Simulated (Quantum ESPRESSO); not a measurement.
# SrMn2P2: which magnetic order is lowest

Wanted: the moments of SrMn2P2 and the energy of each order that was tried.

Calculated with Quantum ESPRESSO 7.5; PBEsol; plane waves with GBRV 1.5 PBEsol potentials, no spin-orbit coupling.

## 1. The structure

The structure is trigonal, space group P-3m1 (No. 164). The conventional cell has a = 3.852 Å, b = 3.852 Å, c = 7.126 Å, α = 90.00°, β = 90.00°, γ = 120.00°. Sr has 6 P at 3.06 Å nearest. Nearest to Mn lie 4 P at 2.27 to 2.32 Å. Nearest to P lie 4 Mn at 2.27 to 2.32 Å and 3 Sr at 3.06 Å. Farther neighbours are not listed.

The cell comes from Materials Project 2023-11-01, a database of computed structures, and need not be the stable phase.

## 2. Start 1: ferro ++

The signs are those of the starting moments on the seeded atoms, the atoms that are given a moment.

pw.in reads:

```
&CONTROL
  calculation = 'scf'
  prefix = 'pwscf'
  outdir = './tmp'
  pseudo_dir = './pseudo'
  disk_io = 'nowf'
/
&SYSTEM
  ibrav = 0
  celldm(1) = 8
  nat = 5
  ntyp = 3
  ecutwfc = 40
  ecutrho = 280
  nbnd = 38
  occupations = 'smearing'
  smearing = 'fd'
  degauss = 0.00734986
  nspin = 2
  starting_magnetization(1) = 0
  starting_magnetization(2) = 0.2333
  starting_magnetization(3) = 0
/
&ELECTRONS
  conv_thr = 1d-08
  electron_maxstep = 150
  mixing_beta = 0.3
/
ATOMIC_SPECIES
Sr     87.6200 sr_pbesol_v1.uspp.F.UPF
Mn     54.9380 mn_pbesol_v1.5.uspp.F.UPF
P      30.9738 p_pbesol_v1.5.uspp.F.UPF
CELL_PARAMETERS alat
   0.9098384949881    0.0000000000000    0.0000000000000
  -0.4549192474941    0.7879432500050    0.0000000000000
   0.0000000000000    0.0000000000000    1.6832137829217
ATOMIC_POSITIONS crystal
Sr      0.0000000000    0.0000000000    0.0000000000
Mn      0.6666666700    0.3333333300    0.3877740000
Mn      0.3333333300    0.6666666700    0.6122260000
P       0.6666666700    0.3333333300    0.7059410000
P       0.3333333300    0.6666666700    0.2940590000
K_POINTS automatic
8 8 4 0 0 0
```

On the command line:

```bash
$ OMP_NUM_THREADS=1 mpirun -n 4 pw.x -nk 4 -in pw.in > pw.out
```

What it wrote:

```text
Program PWSCF v.7.5 starts

     Message from routine setup:
     using ibrav=0 with symmetry is DISCOURAGED, use correct ibrav instead

     K-points division:     npool     =       4
     Subspace diagonalization in iterative solution of the eigenvalue problem:

     G-vector sticks info
     --------------------
     sticks:   dense  smooth     PW     G-vecs:    dense   smooth      PW
     Sum        1027     583    169                49013    21181    3401

     Using Slab Decomposition

     bravais-lattice index     =            0
     lattice parameter (alat)  =       8.0000  a.u.
     unit-cell volume          =     617.8293 (a.u.)^3
     number of atoms/cell      =            5
     number of atomic types    =            3
     number of electrons       =        50.00
     number of Kohn-Sham states=           38
     kinetic-energy cutoff     =      40.0000  Ry
     charge density cutoff     =     280.0000  Ry
     scf convergence threshold =      1.0E-08
     mixing beta               =       0.3000
     number of iterations used =            8  plain     mixing
     Exchange-correlation= SLA  PW   PSX  PSC
                           (   1   4  10   8   0   0   0)

     celldm(1)=   8.000000  celldm(2)=   0.000000  celldm(3)=   0.000000
     celldm(4)=   0.000000  celldm(5)=   0.000000  celldm(6)=   0.000000

     crystal axes: (cart. coord. in units of alat)
               a(1) = (   0.909838   0.000000   0.000000 )
               a(2) = (  -0.454919   0.787943   0.000000 )
               a(3) = (   0.000000   0.000000   1.683214 )

     reciprocal axes: (cart. coord. in units 2 pi/alat)
               b(1) = (  1.099096  0.634563 -0.000000 )
               b(2) = (  0.000000  1.269127  0.000000 )
               b(3) = (  0.000000 -0.000000  0.594102 )

     PseudoPot. # 1 for Sr read from file:
     sr_pbesol_v1.uspp.F.UPF
     Pseudo is Ultrasoft + core correction, Zval = 10.0
     Generated by new atomic code, or converted to UPF format
     Using radial grid of  883 points,  6 beta functions with:
                l(1) =   0
                l(2) =   0
                l(3) =   1
                l(4) =   1
                l(5) =   2
                l(6) =   2
     Q(r) pseudized with  6 coefficients,  rinner =    1.400   1.400   1.400
                                                       1.400   1.400

     PseudoPot. # 2 for Mn read from file:
     mn_pbesol_v1.5.uspp.F.UPF
     Pseudo is Ultrasoft + core correction, Zval = 15.0
     Generated by new atomic code, or converted to UPF format
     Using radial grid of  859 points,  6 beta functions with:
                l(1) =   0
                l(2) =   0
                l(3) =   1
                l(4) =   1
                l(5) =   2
                l(6) =   2
     Q(r) pseudized with  8 coefficients,  rinner =    0.950   0.950   0.950
                                                       0.950   0.950

     PseudoPot. # 3 for P  read from file:
     p_pbesol_v1.5.uspp.F.UPF
     Pseudo is Ultrasoft + core correction, Zval =  5.0
     Generated by new atomic code, or converted to UPF format
     Using radial grid of  903 points,  6 beta functions with:
                l(1) =   0
                l(2) =   0
                l(3) =   1
                l(4) =   1
                l(5) =   2
                l(6) =   2
     Q(r) pseudized with  8 coefficients,  rinner =    1.300   1.300   1.300
                                                       1.300   1.300

     atomic species   valence    mass     pseudopotential
     Sr               10.00    87.62000     Sr( 1.00)
     Mn               15.00    54.93800     Mn( 1.00)
     P                 5.00    30.97380     P ( 1.00)

     Starting magnetic structure
     atomic species   magnetization
     Sr              0.000
     Mn              0.233
     P               0.000

     12 Sym. Ops., with inversion, found

   Cartesian axes

     site n.     atom                  positions (alat units)
         1        Sr     tau(   1) = (   0.0000000   0.0000000   0.0000000  )
         2        Mn     tau(   2) = (   0.4549193   0.2626477   0.6527065  )
         3        Mn     tau(   3) = (  -0.0000000   0.5252955   1.0305072  )
         4        P      tau(   4) = (   0.4549193   0.2626477   1.1882496  )
         5        P      tau(   5) = (  -0.0000000   0.5252955   0.4949642  )

     number of k points=    35  Fermi-Dirac smearing, width (Ry)=  0.0073
                       cart. coord. in units 2pi/alat
        k(    1) = (   0.0000000   0.0000000   0.0000000), wk =   0.0039062
        k(    2) = (   0.0000000   0.0000000   0.1485254), wk =   0.0078125
        k(    3) = (   0.0000000   0.0000000  -0.2970508), wk =   0.0039062
        k(    4) = (   0.0000000   0.1586409   0.0000000), wk =   0.0234375
        k(    5) = (   0.0000000   0.1586409   0.1485254), wk =   0.0234375
        [... 30 further k-points ...]

     Dense  grid:    49013 G-vectors     FFT dimensions: (  40,  40,  72)

     Smooth grid:    21181 G-vectors     FFT dimensions: (  30,  30,  60)

     Check: negative core charge=   -0.000028
     Generating pointlists ...
     new r_m :   0.2977 (alat units)  2.3818 (a.u.) for type    1
     new r_m :   0.2209 (alat units)  1.7673 (a.u.) for type    2
     new r_m :   0.2209 (alat units)  1.7673 (a.u.) for type    3

     Initial potential from superposition of free atoms

     starting charge      48.9688, renormalised to      50.0000

     negative rho (up, down):  3.302E-02 3.304E-02
     Starting wfcs are   47 randomized atomic wfcs

     Self-consistent Calculation

     iteration #  1     ecut=    40.00 Ry     beta= 0.30
     Davidson diagonalization with overlap
     ethr =  1.00E-02,  avg # of iterations =  3.9

     negative rho (up, down):  3.276E-02 3.278E-02

     total energy              =    -522.95094517 Ry
     estimated scf accuracy    <       1.95258073 Ry

     total magnetization       =     4.60 Bohr mag/cell
     absolute magnetization    =     4.99 Bohr mag/cell

     iteration #  2     ecut=    40.00 Ry     beta= 0.30
     Davidson diagonalization with overlap
     ethr =  3.91E-03,  avg # of iterations =  2.5

     negative rho (up, down):  3.273E-02 3.275E-02

     total energy              =    -523.11973170 Ry
     estimated scf accuracy    <       1.78155893 Ry

     total magnetization       =     4.51 Bohr mag/cell
     absolute magnetization    =     5.13 Bohr mag/cell

     iteration #  3     ecut=    40.00 Ry     beta= 0.30
     Davidson diagonalization with overlap
     ethr =  3.56E-03,  avg # of iterations =  1.2

     negative rho (up, down):  3.279E-02 3.282E-02

     total energy              =    -523.36722950 Ry
     estimated scf accuracy    <       0.40116563 Ry

     total magnetization       =     4.84 Bohr mag/cell
     absolute magnetization    =     5.37 Bohr mag/cell

     [... further iterations left out ...]

     iteration # 11     ecut=    40.00 Ry     beta= 0.30
     Davidson diagonalization with overlap
     ethr =  9.64E-09,  avg # of iterations =  2.7

     negative rho (up, down):  3.334E-02 3.341E-02

     total energy              =    -523.41481420 Ry
     estimated scf accuracy    <       0.00000285 Ry

     total magnetization       =     4.08 Bohr mag/cell
     absolute magnetization    =     4.63 Bohr mag/cell

     iteration # 12     ecut=    40.00 Ry     beta= 0.30
     Davidson diagonalization with overlap
     ethr =  5.71E-09,  avg # of iterations =  2.0

     negative rho (up, down):  3.335E-02 3.341E-02

     total energy              =    -523.41481499 Ry
     estimated scf accuracy    <       0.00000019 Ry

     total magnetization       =     4.08 Bohr mag/cell
     absolute magnetization    =     4.62 Bohr mag/cell

     iteration # 13     ecut=    40.00 Ry     beta= 0.30
     Davidson diagonalization with overlap
     ethr =  3.73E-10,  avg # of iterations =  3.9

     negative rho (up, down):  3.335E-02 3.341E-02

     total energy              =    -523.41481511 Ry
     estimated scf accuracy    <       0.00000005 Ry

     total magnetization       =     4.08 Bohr mag/cell
     absolute magnetization    =     4.62 Bohr mag/cell

     iteration # 14     ecut=    40.00 Ry     beta= 0.30
     Davidson diagonalization with overlap
     ethr =  1.03E-10,  avg # of iterations =  2.4

     negative rho (up, down):  3.335E-02 3.341E-02

     Magnetic moment per site  (integrated on atomic sphere of radius R)
     atom   1 (R=0.298)  charge=  8.0870  magn= -0.0009
     atom   2 (R=0.221)  charge= 12.8256  magn=  1.9527
     atom   3 (R=0.221)  charge= 12.8256  magn=  1.9527
     atom   4 (R=0.221)  charge=  2.6544  magn= -0.0832
     atom   5 (R=0.221)  charge=  2.6544  magn= -0.0832

     End of self-consistent calculation

     [... lines left out ...]
     the Fermi energy is    10.7874 ev

!    total energy              =    -523.41481517 Ry
     estimated scf accuracy    <          7.8E-09 Ry
     smearing contrib. (-TS)   =      -0.00879448 Ry
     internal energy E=F+TS    =    -523.40602068 Ry

     The total energy is F=E-TS. E is the sum of the following terms:
     one-electron contribution =    -349.26894726 Ry
     hartree contribution      =     193.57678092 Ry
     xc contribution           =     -82.69392690 Ry
     ewald contribution        =    -285.01992744 Ry

     total magnetization       =     4.08 Bohr mag/cell
     absolute magnetization    =     4.62 Bohr mag/cell

     convergence has been achieved in  14 iterations

=------------------------------------------------------------------------------=
   JOB DONE.
=------------------------------------------------------------------------------=
```

It took 46 s on 4 MPI ranks of Arm Neoverse V2, shared host; peak memory 0.63 GiB; 3.1 min of CPU time.

Spin moment in the atom's sphere by atom:

```csv
atom,spin moment in the atom's sphere (μB)
Sr1,0.00
Mn2,1.95
Mn3,1.95
P4,-0.08
P5,-0.08
```

Numbers from this step:

```yaml
smearing_term_ts: 0.1197 eV
magnetization: 4.077 μB
absolute_magnetization: 4.621 μB
final_state: ferromagnetic
```

Spin density in the ac plane at fractional y = 0.333, with atoms of Mn and P within 0.2 Å of it.

Values in e/Å³, 24 rows by 14 columns, each cell a mean:
```
 0.0  0.0  0.0  0.0  0.0  0.0  0.0  0.0  0.0  0.0  0.0  0.0  0.0  0.0
 0.0  0.0  0.0  0.0  0.0  0.0  0.0  0.0  0.0  0.0  0.0  0.0  0.0  0.0
 0.0  0.0  0.0  0.0  0.0  0.0  0.0  0.0  0.0  0.0  0.0  0.0  0.0  0.0
 0.0  0.0  0.0  0.0  0.0  0.0  0.0  0.0  0.0  0.0  0.0  0.0  0.0  0.0
 0.0  0.0  0.0  0.0  0.0  0.0  0.0  0.0  0.0  0.0  0.0  0.0  0.0  0.0
 0.0  0.0  0.0  0.0  0.0  0.0  0.0  0.0  0.0  0.0  0.0  0.0  0.0  0.0
 0.0  0.0  0.0  0.0  0.0  0.0  0.0  0.0  0.0 -0.1  0.0  0.0  0.0  0.0
 0.0  0.0  0.0  0.0  0.0  0.0  0.0  0.0  0.0  0.0  0.0  0.0  0.0  0.0
 0.0  0.1  0.1  0.1  0.0  0.0  0.0  0.0  0.0  0.0  0.0  0.0  0.0  0.0
 0.0  0.0  0.1  0.1  0.0  0.0  0.0  0.0  0.0  0.0  0.0  0.0  0.0  0.0
 0.0  0.0  0.0  0.0  0.0  0.0  0.0  0.0  0.0  0.0  0.0  0.0  0.0  0.0
 0.0  0.0  0.0  0.0  0.0  0.0  0.0  0.0  0.1  0.2  0.1  0.1  0.0  0.0
 0.0  0.0  0.0  0.0  0.0  0.0  0.0  0.2  0.5  0.9  0.7  0.3  0.1  0.0
 0.0  0.0  0.0  0.0  0.0  0.0  0.1  0.5  1.3  2.3  1.8  0.7  0.2  0.1
 0.0  0.0  0.0  0.0  0.0  0.1  0.2  0.8  2.2  3.1  2.7  1.2  0.3  0.1
 0.0  0.0  0.0  0.0  0.0  0.0  0.1  0.4  1.1  1.9  1.5  0.6  0.2  0.1
 0.0  0.0  0.0  0.0  0.0  0.0  0.0  0.1  0.3  0.5  0.4  0.2  0.1  0.0
 0.0  0.0  0.0  0.0  0.0  0.0  0.0  0.0  0.1  0.1  0.1  0.1  0.0  0.0
 0.0  0.0  0.0  0.0  0.0  0.0  0.0  0.0  0.0  0.0  0.0  0.0  0.0  0.0
 0.0  0.0  0.0  0.0  0.0  0.0  0.0  0.0  0.0  0.0  0.0  0.0  0.0  0.0
 0.0  0.0  0.0  0.0  0.0  0.0  0.0  0.0  0.0  0.0  0.0  0.0  0.0  0.0
 0.0  0.0  0.0  0.0  0.0  0.0  0.0  0.0  0.0  0.0  0.0  0.0  0.0  0.0
 0.0  0.0  0.0  0.0  0.0  0.0  0.0  0.0  0.0  0.0  0.0  0.0  0.0  0.0
 0.0  0.0  0.0  0.0  0.0  0.0  0.0  0.0  0.0  0.0  0.0  0.0  0.0  0.0
```
Columns run along a (3.9 Å), rows up along c (7.1 Å). Atoms in or near the plane, at fractional coordinates: Mn at (0.67, 0.39), P at (0.67, 0.71).

Valence density in the ac plane at fractional y = 0.333, with atoms of Mn and P within 0.2 Å of it. It is the smooth field of the valence electrons, not physical close to the nuclei.

Ten steps, logarithmic in the rise over the least value, from '_' (0 e/Å³) to '@' (16 e/Å³), each cell a mean:
```
..........__________________
__......____________________
______________............__
__________....::::::::::....
..______....::----------::..
....____..::::--::::::----::
..........::----::==--::--::
..........::----::--::----::
..........::::------------::
............::::--------::::
..............::::--::::::..
..............::------::::..
............::==**####++::..
............::**@@@@@@##==::
..........::--##@@@@@@%%==::
..........::--**%%@@@@##--::
..::::::::::::--++**++==::::
..............::::::::::....
............................
..........__________________
____....____________________
__......____________________
..........__________________
....::::..__________________
```
Columns run along a (3.9 Å), rows up along c (7.1 Å). Atoms in or near the plane, at fractional coordinates: Mn at (0.67, 0.39), P at (0.67, 0.71).

(Part 1 of 2 ends here.)

[Logs and program files are shortened in this print: banners, set-up blocks, solver, clock and traceback lines can be left out without a mark of their own.]

[Logs are printed without paths, hosts, clocks, repeated set-up lines and the standing remarks that a program may print on its own settings, such as how far it seeks lower states.]

[Hosts, paths, dates, database ids (printed as entryN), source tags and the programs' standing remarks are cut or masked in the printed files.]

[Where a cell is said to come from a database of computed structures, the database is the Materials Project.]
